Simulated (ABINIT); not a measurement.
Two runs on ScHO2 (R-3m).

It takes space group R-3m (No. 166, trigonal). Conventional cell: a = 3.233 Å, b = 3.233 Å, c = 13.593 Å, α = 90.00°, β = 90.00°, γ = 120.00°. Nearest to Sc lie 6 O at 2.14 Å. Nearest to H lie 2 O at 1.22 Å. Nearest to O lie 1 H at 1.22 Å and 3 Sc at 2.14 Å. Farther neighbours and most contacts between anions are not listed.

```xyz
4
Lattice="1.6166 0.9333 4.5309 -1.6166 0.9333 4.5309 0.0000 -1.8667 4.5309" Properties=species:S:1:pos:R:3 pbc="T T T"
Sc    0.0000    0.0000    0.0000
H     0.0000    0.0000    6.7964
O     0.0000    0.0000    8.0157
O     0.0000    0.0000    5.5771
```

The cell and positions are those that the Materials Project relaxed with its own functionals (PBE, PBE+U or r2SCAN), kept fixed.

The first (ABINIT, G0W0 on PBEsol, norm-conserving files, 4×4×4 mesh, 61 bands, screening to 130.6 eV, Godby-Needs plasmon pole) moved the gap on the mesh from 4.08 eV to 6.64 eV.

What gap does the second give (ABINIT, evGW on PBEsol, norm-conserving files, 4×4×4 mesh, 61 bands, screening to 130.6 eV, Godby-Needs plasmon pole, carried to self-consistency)?

7.82 eV, that is +1.19 eV from the first. Updating W too weakens the screening and widens the gap further.

A denser mesh or path gives a starting gap of 3.96 eV: the GW mesh misses a band edge, so its gaps are not the fundamental one.

In the updated screening the q = 0 part is built from Kohn-Sham bands under a rigid shift, the other q from the quasiparticle levels.

Measured cost of this study's runs, whether or not they are used above (ABINIT, PBEsol, ScHO2, 4 atoms, cutoff 36 Ha), all on 8 MPI ranks of Arm Neoverse V2, shared host:

| run | k-mesh | bands | screening cutoff | frequencies | runs | wall time |
| --- | --- | --- | --- | --- | --- | --- |
| SCF | 8×8×8 | – | – | – | 1 | 26 s |
| states at fixed density | 4×4×4 | 67 | – | – | 1 | 11 s |
| screening | 4×4×4 | 61 | 4.8 Ha | plasmon pole | 1 | 23 s |
| G0W0 self-energy | 4×4×4 | 61 | 4.8 Ha | plasmon pole | 1 | 6.9 s |
| screening, one cycle | 4×4×4 | 61 | 4.8 Ha | plasmon pole | 6 | 4 to 22 s each |
| evGW self-energy, one cycle | 4×4×4 | 61 | 4.8 Ha | plasmon pole | 3 | 52 s each |

Each time is that of one step. Some steps read the files of earlier runs, which need not all be listed here.

[Paths, hosts, dates, memory and timing lines, banners, echoed tables and standing remarks are left out of the program output.]

[Logs are printed without paths, hosts, clocks, repeated set-up lines and the standing remarks that a program may print on its own settings, such as how far it seeks lower states.]

[Runs of the session that timed out or met a known fault of the program may be left out.]

[Hosts, paths, dates, database ids (printed as entryN), source tags and the programs' standing remarks are cut or masked in the printed files.]

[G0W0 gaps are taken among the corrected bands and points alone; a level outside them can change the order at an edge.]

[Where the unnamed code stands beside ABINIT at settings called matched, ABINIT's density can come from a denser mesh and the files from another edition; pairs whose starting gaps differed by over 0.03 eV were left out, so agreement reads better than it is.]
